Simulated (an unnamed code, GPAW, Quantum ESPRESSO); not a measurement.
# Monolayer T-MnBr2: surface electronic structure, part 3 of 8

Wanted: the bands by layer, the work function or ionisation potential, and valence spectra of monolayer T-MnBr2.

unnamed code, Quantum ESPRESSO 7.5 and GPAW 26.7.0; DFT, LDA, plane-wave PAW, default files, scalar-relativistic (the session's first sound run).

So far, gap on the k-mesh (eV): step 2 (the crystal that the slab is cut from) 1.09.

## (4) Layer-resolved bands, DOS and potential (continued)

Peaks of A(k,E) at the labelled points: for each region the eleven nearest the zero at most, each over 6 % of that point's highest, and the highest may be left out; weight and spread sum the levels within three half widths or 0.3 eV, so near peaks share levels. Peaks of the spectral function, the first 40 of 91 rows:

```
point  weight on  E (eV)  A (1/eV)  weight near the peak  rms spread of levels (eV)
    K      total   -5.32     5.299                     6                      0.296
    K      total   -4.86     4.826                     6                      0.359
    K      total   -4.24     6.046                     4                      0.102
    K      total   -3.36     3.881                     2                          0
    K      total   -2.26     3.946                     3                      0.151
    K      total    -0.9     3.389                     2                          0
    K      total    1.28     4.336                     3                      0.087
    K      total    2.16     3.468                     2                          0
    K      total     4.4     1.719                     1                          0
    K        top    -5.3      1.42                 1.674                        0.3
    K        top   -4.86     1.376                 1.754                      0.372
    K        top   -4.24     1.591                 1.124                      0.116
    K        top   -3.38     1.025                 0.553                          0
    K        top   -2.26     0.245                  0.12                      0.104
    K        top    -0.9     0.496                 0.296                          0
    K        top     1.3      0.16                 0.097                      0.084
    K        top    2.16     0.243                 0.141                          0
    K        top     4.4     0.416                 0.248                          0
    K     middle   -5.34      1.47                 1.489                      0.284
    K     middle   -4.86     1.202                 1.363                      0.296
    K     middle   -4.22     2.018                 1.174                      0.052
    K     middle   -3.36     1.266                 0.594                          0
    K     middle   -2.26      3.23                 2.589                      0.152
    K     middle    -0.9     2.109                 1.238                          0
    K     middle    1.28     3.763                 2.624                      0.087
    K     middle    2.16     2.766                 1.595                          0
    K     middle     4.4     0.707                   0.4                          0
    Γ      total   -4.44     3.535                     2                          0
    Γ      total   -2.88     7.543                     7                      0.215
    Γ      total   -2.12         6                     5                      0.184
    Γ      total   -0.34     3.523                     2                          0
    Γ      total    0.84     4.522                     3                      0.074
    Γ      total    2.22     3.634                     3                      0.272
    Γ      total    2.78     2.386                     4                      0.439
    Γ      total    3.26     2.266                     2                      0.236
    Γ      total    3.96     2.349                     2                      0.211
    Γ      total    4.36     2.515                     3                       0.41
    Γ        top   -4.44     0.511                 0.271                          0
    Γ        top   -3.06     1.634                 1.141                      0.105
    Γ        top   -2.08      1.95                 1.533                      0.133
```

The DOS has structure finer than the step of the table below, so its rows give means over 1 eV, whole bins alone (the curve runs from -18.1 to 6.47 eV). Peaks (eV: height): total -15.4: 7.47, -4.4: 6.30, -3.2: 5.08, -2.1: 5.10; Br 4p -5.3: 3.28, -4.4: 3.68, -3.2: 4.08, -0.6: 1.99; Mn 3d -4.4: 2.49, -2.2: 3.31, 1.4: 4.59, 2.1: 2.97; Mn 4s -5.7: 0.318, 3.6: 0.447, 4.4: 0.928, 5.3: 0.759; Mn 4p* 5.4: 3.22, 5.9: 2.89, 6.3: 3.85.

* holds the states left over by the projection beside any projected weight of its own. Table of DOS by E, zero at the Fermi level; means over each step; values in states/eV/cell:

```
E (eV)    total    Br 4p    Mn 3d    Mn 4s   Mn 4p*    Br 4s
   -17  0.00269   1.5e-5        0   7.5e-4        0  0.00192
   -16     2.04   0.0164   0.0200    0.190  0.00138     1.81
   -15     1.96  0.00905   0.0451   0.0219  0.00122     1.88
   -14        0        0        0        0        0        0
   -13        0        0        0        0        0        0
   -12        0        0        0        0        0        0
   -11        0        0        0        0        0        0
   -10        0        0        0        0        0        0
    -9        0        0        0        0        0        0
    -8        0        0        0        0        0        0
    -7  0.00556  0.00389   6.2e-4   9.7e-4   3.2e-5   4.8e-5
    -6     1.34    0.979    0.118    0.191   0.0106   0.0406
    -5     3.20     2.46    0.521    0.117   0.0486   0.0450
    -4     3.86     2.83    0.926   0.0239   0.0534   0.0225
    -3     4.35     2.90     1.37   0.0178   0.0415   0.0175
    -2     2.25    0.741     1.48   0.0107   0.0141  0.00114
    -1     1.76    0.846    0.882   8.9e-4   0.0160   0.0187
     0    0.403    0.137    0.250  0.00169   0.0128  0.00138
     1     2.54    0.103     2.34   0.0116   0.0763  0.00207
     2     2.22    0.342     1.79  0.00440   0.0619   0.0237
     3    0.197   0.0337   0.0589   0.0623   0.0264   0.0153
     4     1.10    0.194  0.00404    0.501    0.349   0.0503
     5     2.61    0.183   0.0179    0.479     1.89   0.0397
```

Simulated valence spectra by photon energy, shown to 13 eV, since a deeper line would dwarf them at some energies; the 100 % can be that line's tail at the edge; this run's widths, added to any smearing of the DOS itself: Gaussian 0.35 eV, Lorentzian 0.05 eV. Table of intensity by binding energy, zero at the Fermi level; values in % of the maximum within 13 eV:

```
binding energy (eV)  21.2 eV  40.8 eV   60 eV  1486.7 eV  5950 eV
                 -1    0.201    0.205   0.192      0.206    0.191
                  0     1.42     1.49    1.40       1.42     1.26
                  1     30.3     38.8    37.5       30.6     26.2
                  2     37.3     57.5    56.5       36.6     27.9
                  3     81.8     50.2    42.2       81.7     79.3
                  4     66.4     32.6    25.5       66.7     66.7
                  5     61.7     24.0    17.0       63.9     67.4
                  6     24.0     9.14    6.37       26.7     30.1
                  7    0.479    0.240   0.189      0.521    0.569
                  8    0.187    0.107  0.0890      0.214    0.244
                  9    0.108   0.0668  0.0572      0.137    0.173
                 10   0.0718   0.0473  0.0417      0.110    0.159
                 11   0.0516   0.0365  0.0336      0.107    0.179
                 12        -   0.0311  0.0307      0.130    0.249
```

Maxima picked by a test of local sharpness, so broad peaks and shoulders can be missing; peaks within 0.45 eV of a curve's cut are left out. Valence peaks, by row:

```
photon energy (eV)  binding energy (eV)  height (% of the maximum within 13 eV)  main shell  its share (%)
              21.2                  5.3                                    71.6       Br 4p          95.95
              21.2                 4.45                                   80.82       Br 4p          84.29
              21.2                 3.35                                     100       Br 4p          93.18
              21.2                 2.25                                   54.01       Br 4p          59.69
              21.2                  0.7                                   45.54       Br 4p          75.74
              40.8                15.45                                   12.01       Br 4s          65.75
              40.8                 5.25                                   25.56       Br 4p          51.87
              40.8                 4.45                                   67.25       Mn 3d           80.2
              40.8                  3.3                                   47.27       Mn 3d          61.86
              40.8                  2.3                                     100       Mn 3d          93.92
              40.8                 0.75                                   53.89       Mn 3d          87.71
                60                15.45                                   19.27       Br 4s          78.37
                60                 5.25                                   17.24       Mn 3d          72.05
                60                  4.4                                   60.75       Mn 3d          92.73
                60                  2.3                                     100       Mn 3d          97.98
                60                 0.75                                   51.55       Mn 3d          95.66
              1487                15.45                                   194.7       Br 4s          98.66
              1487                  5.3                                   75.53       Br 4p          90.38
              1487                 4.45                                   80.94       Br 4p          83.62
              1487                 3.35                                     100       Br 4p          92.59
              1487                 2.25                                   53.03       Br 4p          60.41
              1487                  0.7                                   45.83       Br 4p          74.78
              5950                15.45                                   455.8       Br 4s          99.39
              5950                  5.3                                   81.78       Br 4p          87.49
              5950                 4.45                                    75.3       Br 4p          94.22
              5950                 3.35                                     100       Br 4p          97.05
              5950                  2.2                                   37.81       Br 4p          91.01
              5950                  0.7                                   39.89       Br 4p          90.06
```

From the Fermi level. The planar mean, electrostatic potential by z:

z (Å), planar mean, electrostatic potential (eV) and a bar from the least value:
```
      0.0        5.3 ##############################
      0.5        5.3 ##############################
      1.0        5.3 ##############################
      1.5        5.3 ##############################
      2.0        5.3 ##############################
      2.5        5.3 ##############################
      3.0        5.3 ##############################
      3.5        5.3 ##############################
      4.0        5.3 ##############################
      4.5        5.3 ##############################
      5.0        5.2 ##############################
      5.5        5.2 ##############################
      6.0        4.9 #############################
      6.5        3.5 ###########################
      7.0       -3.5 #############
      7.5      -10.2 
      8.0       -7.2 ######
      8.5       -5.1 ##########
      9.0       -8.3 ####
      9.5       -5.9 #########
     10.0       -6.0 ########
     10.5      -10.3 
     11.0       -5.4 #########
     11.5        2.9 #########################
     12.0        4.8 #############################
     12.5        5.2 ##############################
     13.0        5.2 ##############################
     13.5        5.3 ##############################
     14.0        5.3 ##############################
     14.5        5.3 ##############################
     15.0        5.3 ##############################
     15.5        5.3 ##############################
     16.0        5.3 ##############################
     16.5        5.3 ##############################
     17.0        5.3 ##############################
     17.5        5.3 ##############################
```

The intensity has structure finer than the step of the table below, so its rows give means over 1 eV, whole bins alone (the curve runs from -18.1 to 1.38 eV). Peaks (eV: height): Br K-beta valence -3.8: 100.0; Br K-beta valence, E along x -3.9: 97.8; Br K-beta valence, E along y -3.9: 97.8; Br K-beta valence, E along z -3.6: 105; Br L3-N1 -15.5: 99.8.

Shapes are the site's partial DOS without matrix elements, which overweights lines from ligand s bands. Table of intensity by emission energy less the core level's binding energy, zero at the Fermi level; means over each step; values in % of the unpolarised maximum:

```
emission energy less the core level's binding energy (eV)  Br K-beta valence  Br K-beta valence, E along x  Br K-beta valence, E along y  Br K-beta valence, E along z  Br L3-N1  Mn L-alpha
                                                      -17               1.65                          1.62                          1.62                          1.72      17.5       0.137
                                                      -16               2.05                          2.00                          2.00                          2.16      68.3        1.15
                                                      -15               2.36                          2.31                          2.31                          2.44      65.6        1.68
                                                      -14               2.65                          2.64                          2.64                          2.67      15.4       0.198
                                                      -13               3.17                          3.18                          3.18                          3.15      5.54       0.156
                                                      -12               3.98                          4.01                          4.01                          3.92      2.83       0.174
                                                      -11               5.21                          5.26                          5.26                          5.10      1.73       0.214
                                                      -10               7.16                          7.26                          7.26                          6.95      1.19       0.281
                                                       -9               10.5                          10.7                          10.7                          10.1     0.895       0.397
                                                       -8               17.0                          17.4                          17.4                          16.1     0.767       0.626
                                                       -7               30.9                          32.0                          32.0                          28.8     0.901        1.40
                                                       -6               57.5                          59.2                          59.2                          54.1      1.92        7.28
                                                       -5               85.2                          86.1                          86.1                          83.3      2.16        25.6
                                                       -4               98.5                          96.8                          96.8                           102      1.41        39.2
                                                       -3               89.7                          86.4                          86.4                          96.2      1.04        59.7
                                                       -2               62.4                          60.9                          60.9                          65.4     0.629        61.3
                                                       -1               41.7                          41.3                          41.3                          42.4     0.734        34.4
                                                        0               26.5                          26.5                          26.5                          26.5     0.444        11.2
```

Window up to 6.5 eV. Shell moments, by row:

```
element  shell  occupied states an atom  centre of occupied part (eV)  rms width of occupied part (eV)  centre up to the window's top (eV)  rms width up to the window's top (eV)
     Br     4s                    1.918                        -15.11                            2.193                              -14.41                                  4.182
     Br     4p                    5.462                        -3.759                            1.505                              -3.213                                  2.411
     Mn     4s                   0.5756                         -9.19                            5.183                            -0.02223                                  7.154
     Mn    4p*                   0.1879                        -3.888                            1.927                               5.141                                  1.994
     Mn     3d                    5.471                        -2.934                            1.917                             -0.9511                                  2.676
```

Broadened DOS, unweighted empty DOS against E, zero at the Fermi level; read off at these points:

```
E (eV)  broadened DOS, unweighted empty DOS (states/eV/cell)
 -0.93                                                     0
 -0.72                                                     0
 -0.42                                                3.8e-4
 -0.23                                               0.00633
 -0.03                                                0.0545
  0.28                                                 0.448
  0.47                                                 0.989
  0.68                                                  1.57
  0.97                                                  2.31
  1.18                                                  2.86
  1.27                                                  3.04
  1.38                                                  3.00
  1.68                                                  2.00
  1.88                                                  2.16
  2.08                                                  2.73
  2.17                                                  2.73
  2.38                                                  2.00
  2.58                                                 0.938
  2.88                                                 0.171
  3.08                                                 0.146
  3.27                                                 0.263
  3.58                                                 0.568
  3.77                                                 0.724
  3.98                                                 0.940
  4.28                                                  1.49
  4.47                                                  1.76
  4.67                                                  1.99
  4.97                                                  2.46
  5.17                                                  2.90
  5.28                                                  3.03
  5.38                                                  3.01
  5.67                                                  2.56
  5.88                                                  2.68
```

Recipe: projected DOS times atomic cross section and asymmetry factor (unpolarised light, 60° from the beam), occupied states only, Fermi edge at 77 K, a Lorentzian width of 0.05 eV growing by 0 eV per eV of binding energy, and a resolution of 0.35 eV. Each atom is damped by exp[−depth/(λ cos θ)], θ = 0° from the normal, λ from the universal curve. Curves are cut 10 eV under the photon energy, above any shell that the free atom's threshold puts out of reach, or at the lower edge of the window: 11.2 eV at 21.2 eV, 18.1 eV at 40.8 eV, 18.1 eV at 60 eV, 18.1 eV at 1486.7 eV and 18.1 eV at 5950 eV. A star in tables and legends marks shells that hold the states left over by the projection (0.8 % of the filled ones), a stand-in for orbitals that the files don't project on. Matrix elements of the solid and inelastic losses aren't modelled, nor non-dipole terms, which matter above 3 keV.

How the area divides among the shells (%):

```
shell  21.2 eV  40.8 eV  60 eV  1486.7 eV  5950 eV
Br 4s      0.0      2.3    4.9       30.6     52.5
Br 4p     86.1     21.3    7.6       59.1     45.0
Mn 3d     13.8     76.0   87.1        9.2      0.9
```

Cross sections used, in Mb an electron:

```
shell  21.2 eV  40.8 eV  60 eV  1486.7 eV  5950 eV
Br 4s        -    0.062  0.093     0.0013   7.8e-5
Br 4p      3.2     0.20  0.057     8.7e-4   2.4e-5
Mn 3d      1.2      1.7    1.3     2.8e-4   1.1e-6
```

Cost of the run (unnamed code, SCF, states at listed k-points, fields at the nuclei and DOS, LDA, spin-polarised, MnBr2, 3 atoms, k-mesh 12×12×1, cutoff 420 eV): 5.9 s of wall time on 8 threads of Arm Neoverse V2, shared host.

(Part 3 of 8 ends here.)

[Logs are printed without paths, hosts, clocks, repeated set-up lines and the standing remarks that a program may print on its own settings, such as how far it seeks lower states.]

[Hosts, paths, dates, database ids (printed as entryN), source tags and the programs' standing remarks are cut or masked in the printed files.]

[Maps of the electrostatic potential energy from the unnamed code leave out the sawtooth potential of an applied field or a dipole correction, so their vacuum need not be flat; work functions include it.]
